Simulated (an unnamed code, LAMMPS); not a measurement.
**Amorphous Ge (61 atoms): cost and accuracy of settings**

One fixed geometry of amorphous Ge (61 atoms) is solved on a ladder of settings. A setting counts as converged where the r.m.s. difference of forces stays under 1 % of the r.m.s. force.

Calculated with the unnamed code; Kohn-Sham DFT, PBE, PAW (set soft_2), plane waves.

### Step 1. The starting structure

The cell holds 61 atoms: 61 Ge. Cell: a = 11.207 Å, b = 11.207 Å, c = 11.207 Å, α = 90.0°, β = 90.0°, γ = 90.0°. 61 atoms (61 Ge) placed at random at 5.23 g/cm³, melted at 3500 K for 10 ps at fixed volume with the Tersoff potential (Tersoff, Phys. Rev. B 39, 5566 (1989)). Quenched from 3500 K to 300 K at 6 K/ps and fixed volume, annealed at 1300 K for 20 ps, held 5 ps.

What the set-up can't give: The quench rate of 6 K/ps far exceeds what a furnace or splat quench reaches, so expect more defects and frozen-in strain than in a real sample. The starting topology of bonds comes from the classical model, and needn't be the one that DFT or experiment would give. Only the Γ point is sampled in the main run, in a cell whose shortest periodic width is 11 Å.

### Step 2. The classical run that made the cell

A classical potential makes the cell.

This step: classical MD, Tersoff potential (Tersoff, Phys. Rev. B 39, 5566 (1989)) (LAMMPS 22 Jul 2025 - Update 4).

Contents of in.lmp:

```
# melt-quench of Ge61
units metal
atom_style atomic
boundary p p p
region box block 0 11.2075 0 11.2075 0 11.2075
create_box 1 box
mass 1 72.6300   # Ge
create_atoms 1 random 61 250106 NULL overlap 2.05 maxtry 2000
pair_style tersoff
pair_coeff * * SiCGe.tersoff Ge
neigh_modify delay 0 every 1 check yes
thermo_style custom step time temp pe press density
thermo_modify norm yes
timestep 0.001
thermo 100
min_style cg
minimize 1e-4 1e-4 200 2000
reset_timestep 0
velocity all create 3500 250107 mom yes dist gaussian
fix lim all nve/limit 0.05
fix lan all langevin 3500 3500 0.1 250108 zero yes
thermo 500
run 1000 post no
unfix lim
unfix lan
thermo 1666
fix md all nvt temp 3500 3500 0.1
run 10000 post no
unfix md
thermo 53333
fix md all nvt temp 3500 300 0.1
run 533333 post no
unfix md
thermo 2500
# [... 8 lines left out ...]
fix md all nvt temp 1300 300 0.1
run 10000 post no
unfix md
thermo 2500
fix md all nvt temp 300 300 0.1
run 5000 post no
unfix md
write_dump all custom glass.dump id type xs ys zs modify sort id
```

Launch:

```
$ lmp -in in.lmp -log none -nocite
```

Numbers of over 12 decimals in the logs are rounded to 6 here.

Output:

```text
LAMMPS (22 Jul 2025 - Update 4)
Created orthogonal box = (0 0 0) to (11.2075 11.2075 11.2075)
Created 61 atoms
   Step          Time           Temp          PotEng         Press         Density
         0   0              0             -1.8434825      99794.154      5.2259915
        35   0.035          0             -2.9531027      15930.063      5.2259915
Minimization stats:
  Stopping criterion = energy tolerance
  Energy initial, next-to-last, final =
     -1.84348252790182  -2.95309510376396  -2.95310274129383
  Force two-norm initial, final = 57.227927 1.4312402
  Iterations, force evaluations = 35 59
   Step          Time           Temp          PotEng         Press         Density
         0   0              3500          -2.9531027      36525.774      5.2259915
       500   0.5            3810.2353     -2.8227317     -9939.8         5.2259915
      1000   1              3616.4038     -2.8018318      28446.687      5.2259915
   Step          Time           Temp          PotEng         Press         Density
      1000   1              3616.4038     -2.8018318      28446.687      5.2259915
      1666   1.666          3841.225      -2.9002167     -21082.664      5.2259915
[... 1 lines left out ...]
      4998   4.998          3360.9659     -2.868625       16925.146      5.2259915
      6664   6.664          4099.5633     -2.8105706     -18095.849      5.2259915
      8330   8.33           2869.0527     -2.8271879      10606.362      5.2259915
      9996   9.996          3560.3141     -2.7701853     -21392.995      5.2259915
[... 1 line left out ...]
   Step          Time           Temp          PotEng         Press         Density
[... 12 lines left out ...]
   Step          Time           Temp          PotEng         Press         Density
[... 4 lines left out ...]
   Step          Time           Temp          PotEng         Press         Density
[... 8 lines left out ...]
   Step          Time           Temp          PotEng         Press         Density
[... 4 lines left out ...]
   Step          Time           Temp          PotEng         Press         Density
    579333   579.333        313.33382     -3.5155761      1945.6595      5.2259915
    580000   580            266.58034     -3.5111098      658.09886      5.2259915
    582500   582.5          305.73342     -3.5089515     -2200.3756      5.2259915
    584333   584.333        351.91563     -3.5081375     -4228.0718      5.2259915
```

### Step 3. Plane-wave single point

This run is the reference for what follows, at a cutoff of 420 eV.

Contents of input.yaml:

```yaml
crystal:
  lattice:
    - [11.2075, 0.0, 0.0]
    - [0.0, 11.2075, 0.0]
    - [0.0, 0.0, 11.2075]
  atoms:
    - { symbol: Ge, position: [0.99336, 0.11111, 0.99701] }
    - { symbol: Ge, position: [0.00158, 0.39565, 0.72721] }
    - { symbol: Ge, position: [0.0853, 0.02433, 0.80304] }
    - { symbol: Ge, position: [0.71982, 0.93052, 0.69097] }
    - { symbol: Ge, position: [0.02948, 0.99053, 0.368] }
    - { symbol: Ge, position: [0.79736, 0.40852, 0.81439] }
    - { symbol: Ge, position: [0.75011, 0.13555, 0.56656] }
    - { symbol: Ge, position: [0.47053, 0.75215, 0.31963] }
    - { symbol: Ge, position: [0.1902, 0.56939, 0.25293] }
    - { symbol: Ge, position: [0.97639, 0.46871, 0.5235] }
    - { symbol: Ge, position: [0.58398, 0.57285, 0.57871] }
    - { symbol: Ge, position: [0.34692, 0.41563, 0.34254] }
    - { symbol: Ge, position: [0.67339, 0.58482, 0.77128] }
    - { symbol: Ge, position: [0.48284, 0.37351, 0.63267] }
    - { symbol: Ge, position: [0.8076, 0.73372, 0.39761] }
    - { symbol: Ge, position: [0.4993, 0.95294, 0.10715] }
    - { symbol: Ge, position: [0.29337, 0.35179, 0.745] }
    - { symbol: Ge, position: [0.51627, 0.45359, 0.2183] }
    - { symbol: Ge, position: [0.97989, 0.82146, 0.48681] }
    - { symbol: Ge, position: [0.42394, 0.06741, 0.9187] }
    - { symbol: Ge, position: [0.56315, 0.8226, 0.58427] }
    - { symbol: Ge, position: [0.50892, 0.38047, 0.01658] }
    - { symbol: Ge, position: [0.63092, 0.19265, 0.38693] }
    - { symbol: Ge, position: [0.35678, 0.89705, 0.62616] }
    - { symbol: Ge, position: [0.06562, 0.54252, 0.88274] }
    - { symbol: Ge, position: [0.49334, 0.55409, 0.89224] }
    - { symbol: Ge, position: [0.2329, 0.04705, 0.34396] }
    - { symbol: Ge, position: [0.54444, 0.75926, 0.99079] }
    - { symbol: Ge, position: [0.12804, 0.1966, 0.66933] }
    - { symbol: Ge, position: [0.19226, 0.75739, 0.13265] }
    - { symbol: Ge, position: [0.43314, 0.2594, 0.46425] }
    - { symbol: Ge, position: [0.2852, 0.93178, 0.82254] }
    - { symbol: Ge, position: [0.85818, 0.4233, 0.18097] }
    - { symbol: Ge, position: [0.76406, 0.14234, 0.01064] }
    - { symbol: Ge, position: [0.92585, 0.99148, 0.17638] }
    - { symbol: Ge, position: [0.19151, 0.25638, 0.28549] }
    - { symbol: Ge, position: [0.26965, 0.58403, 0.80944] }
    - { symbol: Ge, position: [0.65403, 0.26967, 0.7304] }
    - { symbol: Ge, position: [0.63735, 0.87725, 0.38074] }
    - { symbol: Ge, position: [0.27184, 0.6844, 0.6089] }
    - { symbol: Ge, position: [0.76776, 0.52464, 0.46781] }
    - { symbol: Ge, position: [0.97195, 0.79043, 0.09282] }
    - { symbol: Ge, position: [0.63989, 0.08951, 0.84518] }
    - { symbol: Ge, position: [0.8288, 0.64401, 0.18446] }
    - { symbol: Ge, position: [0.15141, 0.25354, 0.06536] }
    - { symbol: Ge, position: [0.98766, 0.3311, 0.34846] }
    - { symbol: Ge, position: [0.30029, 0.09946, 0.53888] }
    - { symbol: Ge, position: [0.31105, 0.75564, 0.95114] }
    - { symbol: Ge, position: [0.69665, 0.38947, 0.32189] }
    - { symbol: Ge, position: [0.06962, 0.45906, 0.09223] }
    - { symbol: Ge, position: [0.94807, 0.73618, 0.88003] }
    - { symbol: Ge, position: [0.95512, 0.87979, 0.71121] }
    - { symbol: Ge, position: [0.72954, 0.78423, 0.86103] }
    - { symbol: Ge, position: [0.73958, 0.35283, 0.01106] }
    - { symbol: Ge, position: [0.95832, 0.16407, 0.4859] }
    - { symbol: Ge, position: [0.33805, 0.26278, 0.9416] }
    - { symbol: Ge, position: [0.68501, 0.04051, 0.21528] }
    - { symbol: Ge, position: [0.11142, 0.6372, 0.46568] }
    - { symbol: Ge, position: [0.59287, 0.6448, 0.16891] }
    - { symbol: Ge, position: [0.40474, 0.60176, 0.45708] }
    - { symbol: Ge, position: [0.32731, 0.88811, 0.22865] }
kpoints:
  mp_grid: { grid: [1, 1, 1] }
hamiltonian:
  xc: pbe
scf:
  occupations: { method: gaussian, width: 0.05 }
output:
  forces: true
  stress: true
  populations: true
  dos:
    method: { smearing: { sigma: 0.1 } }
    de: 0.1
    projected: { site_lists: { Ge: [Ge] } }
  eigenvalues: true
  bader: true
  write_density: true
  write_potential: true
  volumetric_format: npy
  elf: true
```

Launch:

```
$ dft run input.yaml --threads 4 --pin off --max-ram 8192MiB --backend cpu --events-out ev --progress --plain --runs-dir out
```

Output:

```text
Engine: dft, aarch64-unknown-linux-gnu
Pseudopotentials: kind: paw
Pseudopotential: Ge, paw, valence charge 14, recommended cutoff 420 eV (normal), Ge.paw
[... 5 lines on functional and potentials left out ...]
Crystal: 61 atoms, lattice volume = 1407.752 Å³
Basis set: ecut = 420 eV, 27609 PW (Γ), exchange–correlation on 150×150×150 points (8 copies of the dense FFT grid, shifted against one another)
Bands: 513, of which v1, the nominal top of the filled ones, is band 427 counted from 1 (426 counted from 0)
Symmetry: 1 space group operations
Space group: P1 (ITA 1), of the structure as read, at distance tolerance 1.1e-4 Å
k-points: 1
[... 3 lines on functional and potentials left out ...]
Initial density: superposition of atomic densities (neutral atoms: chi_scale 0, normalization atom), corrected by the library's trained network
Initial wavefunctions: pseudopotential atomic-orbital guess
Functional: x = pbe(κ = 0.804, μ = 0.219515), c = pbe(β = 0.066725)
SCF iter   1: F=—  HF=-261976.542945 eV  |F-HF|=—  |Δ(HF+E_count)|=         —  Δρ=4.29e-3  dr2=1.03e0  ethr=1.77e-3  ⟨swp⟩=5.0  Hψ=1683  notcnv=0  defer=46
preconditioner: auto → LDOS  [insulator: Δε(μ)=0.110 eV  Ē_g=22.166 eV  σ=0.050 eV  W_gap=0.88  n_scr=388 (ndim 8)  ℏωp=28.9 eV  f_vac=0.081  D(μ)=13.42/eV (n_scr^D=56)  ε∞_Penn≈2.7  β→1.0]
SCF iter   2: F=—  HF=-261976.442850 eV  |F-HF|=—  |Δ(HF+E_count)|=   1.00e-1  Δρ=2.81e-3  dr2=4.80e-1  ethr=1.21e-4  ⟨swp⟩=3.0  Hψ=1023  notcnv=0  defer=80
SCF iter   3: F=—  HF=-261976.357558 eV  |F-HF|=—  |Δ(HF+E_count)|=   8.53e-2  Δρ=7.00e-4  dr2=2.98e-2  ethr=5.62e-5  ⟨swp⟩=3.0  Hψ=866  notcnv=0  defer=80
SCF iter   4: F=—  HF=-261976.353713 eV  |F-HF|=—  |Δ(HF+E_count)|=   3.85e-3  Δρ=2.26e-4  dr2=1.85e-3  ethr=3.49e-6  ⟨swp⟩=2.0  Hψ=571  notcnv=0  defer=80
SCF iter   5: F=—  HF=-261976.353566 eV  |F-HF|=—  |Δ(HF+E_count)|=   1.46e-4  Δρ=8.60e-5  dr2=2.65e-4  ethr=2.17e-7  ⟨swp⟩=2.0  Hψ=572  notcnv=0  defer=80
SCF iter   6: F=—  HF=-261976.353571 eV  |F-HF|=—  |Δ(HF+E_count)|=   4.33e-6  Δρ=3.21e-5  dr2=3.42e-5  ethr=3.11e-8  ⟨swp⟩=2.0  Hψ=859  notcnv=0  defer=80
SCF iter   7: F=—  HF=-261976.352610 eV  |F-HF|=—  |Δ(HF+E_count)|=   9.61e-4  Δρ=1.27e-5  dr2=4.88e-6  ethr=4.01e-9  ⟨swp⟩=2.0  Hψ=939  notcnv=0  defer=80
SCF iter   8: F=—  HF=-261976.352609 eV  |F-HF|=—  |Δ(HF+E_count)|=   4.87e-7  Δρ=4.81e-6  dr2=7.34e-7  ethr=5.71e-10  ⟨swp⟩=2.0  Hψ=859  notcnv=0  defer=80
SCF iter   9: F=—  HF=-261976.352609 eV  |F-HF|=—  |Δ(HF+E_count)|=   2.73e-8  Δρ=1.93e-6  dr2=1.07e-7  ethr=8.59e-11  ⟨swp⟩=2.0  Hψ=687  notcnv=0  defer=80
SCF iter  10: F=-261976.352609 eV  HF=-261976.352609 eV  |F-HF|=1.15e-8  |Δ(HF+E_count)|=   2.01e-9  Δρ=6.77e-7  dr2=1.48e-8  ethr=1.17e-11  ⟨swp⟩=12.0  Hψ=3520  notcnv=0
SCF 1 converged in 10 iterations: F = -261976.352609 eV  dr2 = 1.48e-8
  greatest PAW one-centre occupation: 0.998 electrons in one spin orbital (limit 2), on the Ge atom at site 59 (counted from 0), in its partial waves of l = 2
SCF converged after 10 iterations
Free energy (F): -261976.352609 eV
Harris-Foulkes:  -261976.352609 eV  (|F-HF|=1.15e-8)
Internal energy: -261976.314768 eV  (E = F + TS)
E sigma→0 (E₀):  -261976.333689 eV
Entropy (-TS):   -0.037841 eV (-0.620 meV/atom)
Fermi energy:    8.059175 eV
--- Per-component energies (eV) ---
  E_band       = -9292.727068
  E_kinetic    = 6788.377489
  E_local      = -153923.241242  (includes V_loc(G=0)·N_el)
  E_nonlocal   = 25479.253714
  E_hartree    = 67640.228859
  E_xc         = -4608.633285
  E_vxc        = -3937.139055  (∫ρ·V_xc dr)
  E_paw        = -123153.048814  (= ΣΔE_a)
  E_vpaw       = -18980.442854  (= ΣTr[D̂ρ^β])
  E_aug_tail   = 0.019397  (compensation charges beyond the density's cutoff)
  E_ewald      = -80199.270887
  E_smearing   = -0.037841  (= −TS)
  E_closure    = 0.000000  (closes the sum)
  Σ components = -261976.352609   (vs F -261976.352609, Δ=0.00e0)
--- Forces (eV/Å), atoms counted from 1 ---
  atom   1  Ge    -0.35080158    -0.22090538    -0.35751201
  atom   2  Ge    -0.20003104    -0.64877020     0.55658710
  atom   3  Ge     0.23864126     0.42042984     0.81365887
  atom   4  Ge     0.45171439     0.96251715     0.51653445
  atom   5  Ge    -0.30696058     0.45733313     0.04535530
  atom   6  Ge     0.28223005     0.04770238    -0.66340091
  atom   7  Ge     0.21202244    -0.23013921     0.29992575
  atom   8  Ge    -0.15309735     0.34257119    -0.40778697
  atom   9  Ge    -0.11934067     0.32420086     0.37781553
  atom  10  Ge    -0.06237353     0.69419767    -0.38589385
  atom  11  Ge     0.15751954    -0.05761141     0.05283159
  atom  12  Ge    -0.51615463     0.68483867    -0.17363599
  atom  13  Ge     0.36084912     0.41258236     0.43887371
  atom  14  Ge     0.81956939     0.08981852     0.97262703
[...]
atom  60  Ge    -0.02294122    -0.52866760     0.39432732
  atom  61  Ge     0.55372086     0.82198583     0.25528547
  max |Σ_I F_I| component: 1.17e-5 eV/Å
--- Stress (GPa, compression-positive) ---
        1.249737       0.402727       1.127945
        0.402727       5.116855      -0.624187
        1.127945      -0.624187       5.131023
  P = ⅓ Tr σ = 3.8325 GPa (38.325 kbar)
--- Band table (eV) ---
  k-point 0: bands = ["-16.7488", "-16.7236", "-16.6935", "-16.6830", [... 497 levels ...], "13.1329", "13.2047", "13.2533", "13.2822", "13.3109", "13.3814", "13.5161", "13.5173", "13.6188", "13.6982", "13.7071", "13.7577"]
--- Löwdin populations: 61 sites ---
  site symbol       q [e]
     0     Ge     13.9748
     1     Ge     13.9609
     2     Ge     13.9686
[...]
60     Ge     13.9771
  spilling = 0.001703 (of n_electrons = 854.000000)
--- Bader charges: 61 sites ---
  site symbol  charge [e]  shift [e]
     0     Ge      0.0189     0.0001
     1     Ge      0.0689     0.0003
     2     Ge      0.0171     0.0002
[...]
60     Ge     -0.0052     0.0002
  estimated error of the sums over rays = 5.0e-4 e
```

The job ended after 3.5 min (4 threads of Arm Neoverse V2, shared host; peak memory 2.1 GiB).

In the SCF lines HF is the Harris–Foulkes energy and dr2 the Hartree energy of the density residual, in eV; the loop may stop once dr2 is under the threshold and the program's other checks hold. Hψ counts applications of the Hamiltonian.

Read from the output:

```yaml
free_energy: -261976.3526 eV
free_energy_per_atom: -4294.6943 eV/atom
scf_cycles: 10
pressure: 3.833 GPa
r_m_s_force_component: 0.4889 eV/Å
longest_force: 1.677 eV/Å
fermi_energy: 8.059 eV
levels_partly_filled_by_over_2_per_cent: 2
spilling_of_the_projection: 0.001703
```

The r.m.s. force component of 0.49 eV/Å and the pressure of 3.8 GPa set the scale for the differences below.

### Step 4. Functional r2SCAN (500 eV)

The meta-GGA r2SCAN uses the kinetic energy density as well as the density and its gradient. Besides, the cutoff goes from 420 to 500 eV.

This step: Kohn-Sham DFT, r2SCAN, PAW (set soft_2), plane waves (unnamed code).

input.yaml, the sections that differ from step 3:

```yaml
hamiltonian:
  xc: r2scan
output:
  forces: true
  stress: true
  populations: intrinsic
  dos:
    method: { smearing: { sigma: 0.08 } }
    de: 0.1
    projected: { site_lists: { Ge: [Ge] } }
  eigenvalues: true
# crystal, kpoints, scf: as in step 3
```

Output:

```text
[...]
Crystal: 61 atoms, lattice volume = 1407.752 Å³
Basis set: ecut = 500 eV, 35729 PW (Γ), exchange–correlation on 360×360×360 points (64 copies of the dense FFT grid, shifted against one another)
Bands: 513, of which v1, the nominal top of the filled ones, is band 427 counted from 1 (426 counted from 0)
Symmetry: 1 space group operations
[...]
k-points: 1
[...]
SCF iter   1: F=—  HF=-262456.654835 eV  |F-HF|=—  |Δ(HF+E_count)|=         —  Δρ=8.08e-3  dr2=1.31e0  dr2_τ=1.12e-1  ethr=1.77e-3  ⟨swp⟩=5.0  Hψ=1673  notcnv=0  defer=58
[...]
SCF iter  11: F=—  HF=-262456.862297 eV  |F-HF|=—  |Δ(HF+E_count)|=   2.11e-8  Δρ=1.87e-6  dr2=1.17e-7  dr2_τ=4.68e-10  ethr=5.56e-11  ⟨swp⟩=2.0  Hψ=578  notcnv=0  defer=80
SCF iter  12: F=-262456.862297 eV  HF=-262456.862297 eV  |F-HF|=1.64e-8  |Δ(HF+E_count)|=   1.59e-8  Δρ=7.98e-7  dr2=2.33e-8  dr2_τ=8.05e-11  ethr=1.17e-11  ⟨swp⟩=9.0  Hψ=2300  notcnv=0
SCF 1 converged in 12 iterations: F = -262456.862297 eV  dr2 = 2.33e-8
[...]
SCF converged after 12 iterations
Free energy (F): -262456.862297 eV
[...]
Internal energy: -262456.818939 eV  (E = F + TS)
E sigma→0 (E₀):  -262456.840618 eV
Entropy (-TS):   -0.043358 eV (-0.711 meV/atom)
Fermi energy:    7.937172 eV
[...]
Σ components = -262456.862297   (vs F -262456.862297, Δ=0.00e0)
--- Forces (eV/Å), atoms counted from 1 ---
  atom   1  Ge    -0.36786272    -0.24302984    -0.23808967
  atom   2  Ge    -0.36746549    -0.52946718     0.62875631
  atom   3  Ge     0.25878366     0.43724813     0.74937705
  atom   4  Ge     0.39433964     0.95034554     0.72072495
[...]
atom  61  Ge     0.66537838     0.77253382     0.27012564
  max |Σ_I F_I| component: 2.30e-5 eV/Å
--- Stress (GPa, compression-positive) ---
       -1.525603       0.278071       1.245754
        0.278072       2.607248      -0.624504
        1.245754      -0.624504       2.568291
  P = ⅓ Tr σ = 1.2166 GPa (12.166 kbar)
--- Band table (eV) ---
[...]
--- intrinsic populations: 61 sites ---
  site symbol       q [e]
     0     Ge     13.9992
     1     Ge     13.9873
     2     Ge     13.9852
[...]
60     Ge     14.0017
  spilling = 0.000000 (of n_electrons = 854.000000)
```

The job ended after 78 s (4 threads; peak memory 4.5 GiB).

Forces differ from the reference by 98 meV/Å r.m.s., 20 % of their size; the pressure by -2.6 GPa.

(Continued in part 2 of 3.)

[Logs are printed without paths, hosts, clocks, repeated set-up lines and the standing remarks that a program may print on its own settings, such as how far it seeks lower states.]

[Hosts, paths, dates, database ids (printed as entryN), source tags and the programs' standing remarks are cut or masked in the printed files.]
